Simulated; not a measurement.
# Bands by layer and vacuum level of monolayer HoBrO

Aim: the bands that angle-resolved photoemission would see on monolayer HoBrO, and the vacuum level. Spin–orbit coupling is left out of the bands unless a step names it.

Program: an electronic-structure code. Level of theory: DFT, LDA+U, plane-wave PAW, default files, scalar-relativistic. Results are calculated unless marked as measured.

This is a report of a sequence of runs, with most program output left out.

In doubt: a part-filled 4f shell, where there is one, can sit in one of many states, so energies may not be the lowest and differences between runs may mislead; derivatives with an open 4f shell can jump between states, which bears on forces and vibrations.

### 1. Set-up

The structure is tetragonal, space group P4/nmm (No. 129). Conventional cell: a = 3.807 Å, b = 3.807 Å, c = 8.762 Å, α = 90.00°, β = 90.00°, γ = 90.00°. Nearest to Ho lie 4 O at 2.21 Å and 5 Br at 3.16 to 3.89 Å and 8 Ho at 3.50 to 3.81 Å. Nearest to Br lie 5 Ho at 3.16 to 3.89 Å. O has 4 Ho at 2.21 Å nearest. Farther neighbours and most contacts between anions are not listed.

Structure file:

```cif
data_structure
_symmetry_space_group_name_H-M 'P 1'
_symmetry_Int_Tables_number 1
_cell_length_a 3.8067
_cell_length_b 3.8067
_cell_length_c 8.7617
_cell_angle_alpha 90.000
_cell_angle_beta 90.000
_cell_angle_gamma 90.000
_cell_volume 126.97
loop_
_atom_site_label
_atom_site_type_symbol
_atom_site_fract_x
_atom_site_fract_y
_atom_site_fract_z
_atom_site_occupancy
Ho1 Ho 0.00000 0.50000 0.87227 1
Ho2 Ho 0.50000 0.00000 0.12773 1
Br3 Br 0.00000 0.50000 0.31646 1
Br4 Br 0.50000 0.00000 0.68354 1
O5 O 0.00000 0.00000 0.00000 1
O6 O 0.50000 0.50000 0.00000 1
```

### 2. The crystal that the slab is cut from

The crystal itself, as given and without relaxation, is the reference for what the surface changes.

input.yaml

```yaml
crystal:
  lattice:
    - [3.8066852, 0.0, 0.0]
    - [0.0, 3.8066852, 0.0]
    - [0.0, 0.0, 8.76174393]
  atoms:
    - { symbol: Ho, position: [0.0, 0.5, 0.87227081], spin: 4.0 }
    - { symbol: Ho, position: [0.5, 0.0, 0.12772919], spin: 4.0 }
    - { symbol: Br, position: [0.0, 0.5, 0.31645775] }
    - { symbol: Br, position: [0.5, 0.0, 0.68354225] }
    - { symbol: O, position: [0.0, 0.0, 0.0] }
    - { symbol: O, position: [0.5, 0.5, 0.0] }
magnetization:
  spin_polarized: true
kpoints:
  mp_grid: { grid: [8, 8, 4] }
scf:
  occupations: { method: fermi_dirac, width: 0.02 }
  n_extra_bands: 12
hamiltonian:
  xc: lda
  pseudopotentials: { kind: paw }
  hubbard: [{ species: Ho, l: f, u_eff: 6 }]
output:
  forces: true
  stress: true
  efg: { contact_densities: true }
  dos:
    projected: true
    de: 0.05
    e_range: [-30, 12]
    nscf_kmesh: { grid: [10, 10, 6] }
```

Run with:

```console
$ dft run input.yaml --threads 4 --pin off --max-ram 8192MiB --backend cpu --events-out ev --progress --plain --runs-dir out
```

It took 57 s on 4 threads of Arm Neoverse V2, shared host; peak memory 1.2 GiB.

Numbers from this step:

- free energy: -28707.7600 eV
- Fermi energy: 8.223 eV
- magnetization: 8 μB
- absolute magnetization: 8.057 μB
- site moments: 3.924, 3.924, -0.005676, -0.005676, -0.003225, -0.003225 μB
- symmetry operations: 8
- pressure: -3.422 GPa
- gap on the k-mesh: 2.950 eV
- zero of energy: valence-band maximum
- share of occupied states in no projected shell: 0.0031 of the occupied states in the window

Simulated valence spectra by photon energy, shown to 13 eV, since a deeper line would dwarf them at some energies; the 100 % can be that line's tail at the edge; this run's widths, added to any smearing of the DOS itself: Gaussian 0.1 eV, Lorentzian 0.2 eV plus 0.08 an eV of depth. The intensity by binding energy, zero at the valence-band maximum; values in % of the maximum within 13 eV:

```
binding energy (eV)  21.2 eV  40.8 eV  600 eV  1486.7 eV  9251.7 eV
               -1.0     2.20     2.92   0.910       1.20       2.87
               -0.5     4.25     5.02    1.26       1.80       4.74
                0.0     18.3     17.6    2.82       5.16       17.5
                0.5     90.7     82.3    10.4       22.0       83.2
                1.0     63.9     76.1    8.45       15.4       51.9
                1.5     57.4     70.3    8.72       15.0       47.4
                2.0     48.2     60.5    9.84       15.2       41.8
                2.5     46.4     76.4    16.6       20.6       36.0
                3.0     44.4     93.0    38.5       41.5       38.9
                3.5     32.0     86.5    68.0       69.6       43.6
                4.0     17.3     42.4    24.2       25.2       19.5
                4.5     5.57     15.8    14.2       14.6       10.2
                5.0     3.28     14.8    23.0       23.2       12.9
                5.5     4.50     35.8    73.0       73.1       34.2
                6.0     4.25     37.0    77.1       77.2       35.9
                6.5     4.57     43.2    91.9       91.9       42.3
                7.0     1.80     14.7    29.5       29.6       15.6
                7.5    0.935     6.40    11.5       11.7       8.08
                8.0    0.627     3.86    6.13       6.34       6.09
                8.5    0.470     2.78    3.86       4.10       5.55
                9.0    0.374     2.24    2.70       2.97       5.65
                9.5    0.308     1.95    2.03       2.35       6.19
               10.0    0.260     1.81    1.62       2.01       7.21
               10.5    0.223     1.78    1.37       1.86       8.95
               11.0    0.194     1.86    1.24       1.91       12.0
               11.5        -     2.09    1.24       2.23       17.7
               12.0        -     2.63    1.44       3.14       30.4
               12.5        -     3.88    2.12       5.52       61.2
```

The spectra weight each projected shell by its atomic cross section (Dirac–Hartree–Slater) and angular factor, for unpolarised light with the analyser at 54.7° from the beam. Broadening, on top of any smearing of the DOS itself: a Gaussian of 0.1 eV and a Lorentzian of 0.2 eV plus 0.08 times the binding energy (full widths), Fermi edge at 77 K. Curves are cut 10 eV under the photon energy, above any shell that the free atom's threshold puts out of reach, or at the lower edge of the window: 11.2 eV at 21.2 eV, 24.4 eV at 40.8 eV, 24.4 eV at 600 eV, 24.4 eV at 1486.7 eV and 24.4 eV at 9251.7 eV. Dipole terms alone, which is rough above 3 keV; no background, satellites or final-state effects.

How the area divides among the shells (%):

| shell | 21.2 eV | 40.8 eV | 600 eV | 1486.7 eV | 9251.7 eV |
| --- | --- | --- | --- | --- | --- |
| Ho 5p | 0.0 | 33.8 | 5.2 | 17.4 | 65.5 |
| Ho 5d | 9.3 | 4.3 | 0.6 | 1.7 | 1.7 |
| Ho 4f | 3.8 | 16.7 | 86.0 | 66.1 | 7.6 |
| Br 4s | 0.0 | 0.5 | 1.5 | 3.7 | 13.3 |
| Br 4p | 48.7 | 5.1 | 3.7 | 7.9 | 9.2 |
| O 2s | 0.0 | 3.0 | 2.0 | 2.5 | 2.0 |
| O 2p | 38.1 | 36.6 | 1.0 | 0.5 | 0.1 |

At this lattice the functional leaves a pressure of -3.4 GPa, which narrows the bands against the functional's own equilibrium.

### 3. Relaxation

System of this step: HoBrO. The cell holds 6 atoms: 2 Br, 2 Ho and 2 O. Its edges and angles: a = 3.807 Å, b = 3.807 Å, c = 20.545 Å, α = 90.0°, β = 90.0°, γ = 90.0°. It derives from HoBrO. How the cell was made: sheets cut from a layered crystal; 1 sheet. Regions: L1, 1 atom (1 Br); L2, 1 atom (1 Ho); L3, 2 atoms (2 O); in, 1 atom (1 Ho); rest, 1 atom (1 Br). Vacuum lies along c.

The cut or typed positions aren't at rest, and spectra shift with geometry, so the relaxation comes first. A dispersion term is on. Its parameters are those fitted for PBE, a rough choice beside LDA, which binds strongly by itself.

input.yaml

```yaml
crystal:
  lattice:
    - [3.8066852, 0.0, 0.0]
    - [0.0, 3.8066852, 0.0]
    - [0.0, 0.0, 20.5454435403]
  atoms:
    - { symbol: Br, position: [0.0, 0.5, 0.634955557] }
    - { symbol: Ho, position: [0.5, 0.0, 0.554470981], spin: 4.0 }
    - { symbol: O, position: [0.0, 0.0, 0.5] }
    - { symbol: O, position: [0.5, 0.5, 0.5] }
    - { symbol: Ho, position: [0.0, 0.5, 0.445529019], spin: 4.0 }
    - { symbol: Br, position: [0.5, 0.0, 0.365044443] }
magnetization:
  spin_polarized: true
kpoints:
  mp_grid: { grid: [6, 6, 1] }
scf:
  occupations: { method: fermi_dirac, width: 0.02 }
  n_extra_bands: 8
hamiltonian:
  xc: lda
  pseudopotentials: { kind: paw }
  dispersion: d3bj
  hubbard: [{ species: Ho, l: f, u_eff: 6 }]
output:
  forces: true
  write_potential: true
  volumetric_format: []
relax:
  f_tol: 0.03
  max_steps: 45
  cell: { fix: [c, alpha, beta] }
```

Run time: 9.4 min. Hardware: 4 threads; peak memory 1.3 GiB; 36 min of CPU time.

The steps of the relaxation:

| step | energy less that of the first step (eV) | largest force component (eV/Å) | pressure (GPa) | volume (Å³) |
| --- | --- | --- | --- | --- |
| 1 | 0.0000 | 0.4453 | -1.92 | 297.72 |
| 2 | -0.0988 | 0.3644 | 0.43 | 286.25 |
| 3 | -0.1280 | 0.1210 | 0.05 | 285.08 |
| 4 | -0.1287 | 0.0238 | -0.02 | 285.41 |
| 5* | -0.1206 | 0.0225 | -0.06 | 285.41 |
| 6 | -0.1211 | 0.0008 | 0.00 | 284.97 |
| 7* | -0.1207 | 0.0008 | 0.00 | 284.97 |
| 7* | -0.1207 | 0.0008 | 0.00 | 284.97 |

Relaxation steps marked * repeat the geometry before them on a plane-wave basis chosen anew for their cell, so energy and pressure can jump there.

```
cell as run  before  after  change
      a (Å)   3.807  3.724  -2.2 %
      b (Å)   3.807  3.724  -2.2 %
```

The atoms that moved most (Å, along periodic axes as changes of fractional coordinates times the final cell, across vacuum about the mean position):

| atom | dx | dy | dz | length |
| --- | --- | --- | --- | --- |
| Br1 | 0.000 | 0.000 | -0.073 | 0.073 |
| Br6 | 0.000 | 0.000 | 0.073 | 0.073 |
| Ho2 | 0.000 | 0.000 | 0.012 | 0.012 |
| Ho5 | 0.000 | 0.000 | -0.012 | 0.012 |

The relaxed structure:

```cif
data_structure
_symmetry_space_group_name_H-M 'P 1'
_symmetry_Int_Tables_number 1
_cell_length_a 3.7243
_cell_length_b 3.7243
_cell_length_c 20.5454
_cell_angle_alpha 90.000
_cell_angle_beta 90.000
_cell_angle_gamma 90.000
_cell_volume 284.97
loop_
_atom_site_label
_atom_site_type_symbol
_atom_site_fract_x
_atom_site_fract_y
_atom_site_fract_z
_atom_site_occupancy
Br1 Br 0.00000 0.50000 0.63140 1
Ho2 Ho 0.50000 0.00000 0.55504 1
O3 O 0.00000 0.00000 0.50000 1
O4 O 0.50000 0.50000 0.50000 1
Ho5 Ho 0.00000 0.50000 0.44496 1
Br6 Br 0.50000 0.00000 0.36860 1
```

This step gave:

```
free energy             : -28706.1858 eV
energy at zero smearing : -28706.1816 eV
smearing term TS        : 0.008297 eV
Fermi energy            : -0.4022 eV
magnetization           : 8.000 μB
absolute magnetization  : 8.002 μB
site moments            : 0.006986, 3.813, 0.09688, 0.09688, 3.813, 0.006986 μB
symmetry operations     : 16
pressure                : -0.002162 GPa
```

The relaxation ends with a largest force component of 7.6e-4 eV/Å.

### 4. Bands by layer

The main run: bands along the zone's path, the projected DOS and the planar potential.

input.yaml

```yaml
crystal:
  lattice:
    - [3.7242906587, 0.0, 0.0]
    - [0.0, 3.7242906587, 0.0]
    - [0.0, 0.0, 20.5454435403]
  atoms:
    - { symbol: Br, position: [0.0, 0.5, 0.6314007426] }
    - { symbol: Ho, position: [0.5, 0.0, 0.5550414567], spin: 4.0 }
    - { symbol: O, position: [0.0, 0.0, 0.5] }
    - { symbol: O, position: [0.5, 0.5, 0.5] }
    - { symbol: Ho, position: [0.0, 0.5, 0.4449585433], spin: 4.0 }
    - { symbol: Br, position: [0.5, 0.0, 0.3685992574] }
magnetization:
  spin_polarized: true
kpoints:
  mp_grid: { grid: [8, 8, 1] }
scf:
  occupations: { method: fermi_dirac, width: 0.02 }
  n_extra_bands: 8
hamiltonian:
  xc: lda
  pseudopotentials: { kind: paw }
  hubbard: [{ species: Ho, l: f, u_eff: 6 }]
output:
  forces: true
  write_potential: true
  volumetric_format: []
  efg: { contact_densities: true }
  dos:
    projected: true
    de: 0.05
    e_range: [-30, 12]
    method: { smearing: { sigma: 0.12, scheme: gaussian } }
  eigenstates:
    kpoints:
      - [0.5, 0.5, 0.0]
      - [0.475, 0.475, 0.0]
      - [0.45, 0.45, 0.0]
      - [0.425, 0.425, 0.0]
      - [0.4, 0.4, 0.0]
      - [0.375, 0.375, 0.0]
      # [... 40 more points ...]
      - [0.5, 0.42857143, 0.0]
      - [0.5, 0.46428571, 0.0]
    e_range: [-8.0, 6.0]
    unfold:
      supercell_matrix: [[1, 0, 0], [0, 1, 0], [0, 0, 1]]
      layers:
        axis: 3
        edges: [0.173909, 0.445576, 0.445676, 0.554324, 0.554424, 0.826091]
```

The job ended after 75 s (4 threads; peak memory 1.2 GiB).

This step gave:

- free energy: -28707.7118 eV
- Fermi energy: 0.5802 eV
- magnetization: 8 μB
- absolute magnetization: 8.048 μB
- site moments: -0.004523, 3.916, -0.001779, -0.001779, 3.916, -0.004523 μB
- symmetry operations: 4
- gap on the k-mesh: 3.238 eV
- share of occupied states in no projected shell: 0.003 of the occupied states in the window
- ionisation potential, upper face: 7.256 eV
- upper vacuum level less the lowest empty level (Kohn–Sham affinity): 4.018 eV
- ionisation potential, lower face: 7.256 eV

A(k,E), total, spin up over k along the path and E. Zero: valence-band maximum.

Ten even steps from '_' (0.0 eV⁻¹) to '@' (11.1 eV⁻¹), each cell a mean:
```
____________......::__________..::::::::::::::::____________
____________....::..::::::::::::----------==--::..__________
--::--::--::....__..::::..::::..________________..::--::::--
______________________......________________________________
____________________________________________________________
____________________________________________________________
____________________________________________________________
____________________________________________________________
____________________________________________________________
____________________________________________________________
____________________________________________________________
____........::::----====----========--::::::..______________
%%**++--::::::..::------::--::......------==++**++++++++**%%
..::----======++====----------==--....::::::::::------::::..
________......__........__......--==--..____::--::----..____
++++**++==------..__________________::--++++..____..::==**++
________..::::::::----==--==----==------::--==--::..________
::............::::..__________..........____..::--::::::::::
..........__________..........__________________________....
____________________________________________________________
%%%%%%%%%%%%%%%%%%%%%%%%%%%%%%%%%%%%%%%%%%%%%%%%%%%%%%%%%%%%
%%%%%%%%%%@@@@@@@@@@@@@@@@@@@@@@@@@@@@@@@@@@@@@@@@%%%%%%%%%%
```
Columns: k along the path (Å⁻¹) from 0 to 2.88; rows upwards: E (eV) from -6.08 to 6.22.

A(k,E), total, spin dn over k along the path and E. Zero: valence-band maximum.

Values in eV⁻¹, 12 rows by 16 columns, each cell a mean:
```
0.8 0.3 0.7 1.3 2.1 2.4 1.9 2.1 3.1 2.8 3.1 3.4 2.5 1.3 0.4 0.8
1.3 1.8 1.2 0.7 0.2 1.4 1.9 1.8 0.5 0.2 0.2 0.2 0.2 0.8 1.5 1.3
7.0 6.8 6.8 7.1 6.6 6.6 6.8 6.8 6.5 6.6 6.9 7.0 7.2 7.0 7.0 7.0
0.3 0.3 0.3 0.4 0.4 0.5 0.6 0.5 0.4 0.4 0.4 0.4 0.4 0.3 0.3 0.3
0.1 0.1 0.1 0.1 0.1 0.1 0.1 0.1 0.1 0.1 0.1 0.1 0.1 0.1 0.1 0.1
0.1 0.1 0.1 0.1 0.1 0.2 0.4 0.3 0.2 0.2 0.1 0.1 0.1 0.1 0.1 0.1
3.9 3.2 3.0 2.7 3.3 4.2 4.7 4.6 3.7 3.8 3.5 3.6 3.4 2.8 3.9 3.9
2.0 2.9 3.2 3.9 3.5 3.1 2.7 3.1 3.7 3.0 2.3 2.2 3.6 4.3 2.9 1.9
6.7 6.5 6.4 5.7 5.4 4.5 4.9 4.5 4.5 5.1 6.0 6.0 5.1 5.1 6.5 6.7
3.8 4.3 4.5 4.6 4.9 4.6 3.9 4.3 4.9 5.0 4.7 5.0 4.7 4.8 4.0 3.7
0.9 0.4 0.3 0.2 0.2 0.6 0.8 0.8 0.2 0.1 0.1 0.1 0.1 0.2 0.6 1.0
0.0 0.0 0.0 0.0 0.0 0.0 0.0 0.0 0.0 0.0 0.0 0.0 0.0 0.0 0.0 0.0
```
Columns: k along the path (Å⁻¹) from 0 to 2.88; rows upwards: E (eV) from -6.08 to 6.22.

A(k,E), top over k along the path and E. Zero: valence-band maximum.

Ten even steps from '_' (0.0 eV⁻¹) to '@' (6.1 eV⁻¹), each cell a mean:
```
____________......::....__....::------========::____________
::..____....::::::::::::::::::--==--::::::::::::::....__..::
::::----::....____..----------..________________..::::--::::
______________________......________________________________
----------------::::::::--::::::::::----------------------==
..........::::::::::::::::::::::::::::::::::::::::..........
____________________________________________________________
____________________________________________________________
____________________________________________________________
____________________________________________________________
____________________________________________________________
____________..::::--==============++==--====..______________
++++====----::::--++++++++++==::::--==--==++##%%**========++
____..::==++++%%##++--------==**--::..::::......----::..____
______..::--::..................====--..____..::::--==::____
@@@@@@%%**==----....................::------......::==**@@@@
==----====--------------------------====++++++++++++========
__________..........__________........::..::::::::....______
______________________......________________________________
____________________________________________________________
----------------------------------============--------------
------================================================------
```
Columns: k along the path (Å⁻¹) from 0 to 2.88; rows upwards: E (eV) from -6.08 to 6.22.

A(k,E), middle over k along the path and E. Zero: valence-band maximum.

Values in eV⁻¹, 12 rows by 16 columns, each cell a mean:
```
0.2 0.1 0.3 0.9 1.2 1.4 1.3 1.4 1.9 1.9 2.1 2.3 1.7 0.5 0.2 0.2
0.7 1.0 1.0 0.7 0.4 0.7 0.8 0.7 0.4 0.1 0.1 0.1 0.3 0.8 0.9 0.7
3.3 3.2 3.2 3.3 3.1 3.0 3.1 3.1 3.0 3.1 3.2 3.3 3.4 3.3 3.3 3.3
0.2 0.2 0.2 0.2 0.2 0.2 0.3 0.2 0.2 0.2 0.2 0.2 0.2 0.2 0.2 0.2
0.0 0.0 0.0 0.0 0.0 0.0 0.0 0.0 0.0 0.0 0.0 0.0 0.0 0.0 0.0 0.0
0.1 0.1 0.1 0.1 0.1 0.2 0.4 0.2 0.1 0.1 0.1 0.1 0.1 0.1 0.1 0.1
4.3 3.3 2.8 2.5 2.8 2.6 2.2 2.4 2.4 2.2 1.7 1.3 1.6 2.7 3.9 4.3
3.1 3.7 3.0 1.6 1.2 1.7 1.9 1.8 1.9 2.1 2.0 2.6 4.1 3.8 3.3 3.1
1.9 2.5 3.6 4.9 4.5 3.3 3.3 3.1 3.6 4.6 5.6 6.0 3.8 2.9 2.5 2.0
3.6 3.9 3.9 3.9 4.5 4.9 4.5 4.8 4.8 4.0 3.4 3.4 3.7 3.9 3.5 3.6
1.0 0.6 0.5 0.3 0.4 0.8 1.2 1.0 0.4 0.3 0.3 0.3 0.3 0.4 0.7 1.0
4.9 4.9 4.9 5.1 5.3 5.4 5.4 5.4 5.3 5.3 5.3 5.3 5.2 5.1 5.0 4.9
```
Columns: k along the path (Å⁻¹) from 0 to 2.88; rows upwards: E (eV) from -6.08 to 6.22.

(Part 1 of 3 ends here.)

[Logs are printed without paths, hosts, clocks, repeated set-up lines and the standing remarks that a program may print on its own settings, such as how far it seeks lower states.]

[Hosts, paths, dates, database ids (printed as entryN), source tags and the programs' standing remarks are cut or masked in the printed files.]

[Maps of the electrostatic potential energy from the program leave out the sawtooth potential of an applied field or a dipole correction, so their vacuum need not be flat; work functions include it.]
